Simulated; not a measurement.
## SnP (Fm-3m): vibrational entropy S against temperature, fitted and tested on a withheld row

System: SnP (Fm-3m), 1 Sn and 1 P in the cell. Cell as run: a = 3.853, b = 3.853, c = 3.853 Å, angles 60.0, 60.0, 60.0°, 2 atoms. From the study “SnP (Fm-3m): from the cell to its phonons”.

Method: DFT PBEsol+D3(BJ), scalar-relativistic, plane waves, PAW. Settings shared by all rows: cutoff 420 eV, 12×12×12 k-mesh, 4×4×4 q-mesh, Methfessel-Paxton occupations, smearing width 0.15 eV. The program's warnings: eigensolver not converged. The phonon runs are without spin polarisation, although the cell has an odd electron count. Spin-orbit coupling is left out, which can matter for the heavy elements here. A phonon run warned that its eigensolver left some bands unconverged in a pass. These are harmonic frequencies at zero temperature: anharmonic shifts, linewidths and thermal expansion are left out.

Harmonic thermodynamic functions per atom, from the density of states. Interpolated from a 4×4×4 q mesh.

The table, with one value held back:

| temperature (K) | vibrational entropy S (J/mol-atom/K) |
| --- | --- |
| 0 | 0.00 |
| 50 | 3.48 |
| 100 | 11.30 |
| 200 | 24.50 |
| 300 | 33.70 |
| 400 | 40.54 |
| 500 | ? |
| 600 | 50.41 |
| 700 | 54.20 |
| 800 | 57.50 |
| 900 | 60.41 |
| 1000 | 63.02 |

Q: Choose a law, fit it, and give the withheld vibrational entropy S (temperature = 500 K).

**Law.** At high temperature the harmonic entropy is S = 3R [ln(T/θ₀) + 1] + b/T², with kθ₀ the geometric mean of ħω, so S − 3R ln T is a straight line in 1/T² (3R = 24.943 J/(mol K), T in K). Only rows from 300 K up are used. In symbols, S − 3R ln T = c0 + c1 (10⁴/T²), with vibrational entropy S in J/mol-atom/K.

**Fit.** Least squares on 7 rows: the means are 0.0371096 for 10⁴/T² and -109.089 for S − 3R ln T; the sums about the means are Sxx = 0.00829651 and Sxy = 0.0582167. So c1 = Sxy/Sxx = 7.017 and c0 = -109.089 − c1 × 0.0371096 = -109.349.

| temperature (K) | 10⁴/T² | S − 3R ln T | computed | fit | computed − fit |
| --- | --- | --- | --- | --- | --- |
| 300 | 0.11111 | -108.5717 | 33.70 | 33.702 | -0.002 |
| 400 | 0.0625 | -108.9075 | 40.54 | 40.537 | 0.003 |
| 600 | 0.027778 | -109.1512 | 50.41 | 50.407 | 0.003 |
| 700 | 0.020408 | -109.2062 | 54.20 | 54.200 | 0.000 |
| 800 | 0.015625 | -109.2369 | 57.50 | 57.498 | 0.002 |
| 900 | 0.012346 | -109.2649 | 60.41 | 60.412 | -0.002 |
| 1000 | 0.01 | -109.2829 | 63.02 | 63.024 | -0.004 |

The intercept is 3R (1 − ln θ₀), so θ₀ = exp(1 − c0/3R) = 218 K, or 151 cm⁻¹.

**Prediction.** At temperature = 500 K, 10⁴/T² = 0.04, the fit gives S − 3R ln T = -109.0683, so the law predicts 45.945 J/mol-atom/K. The computed value is 45.95 J/mol-atom/K, within one unit of its last digit of the prediction. The row lies between fitted rows, so this is an interpolation.

Measured cost: 6.5 min on 4 threads of Arm Neoverse N1, shared host (DFPT phonons, PBEsol+D3(BJ), SnP, 2 atoms, k-mesh 12×12×12, cutoff 420 eV, q-mesh 4×4×4).

[Hosts, paths, dates, database ids (printed as entryN), source tags and the programs' standing remarks are cut or masked in the printed files.]
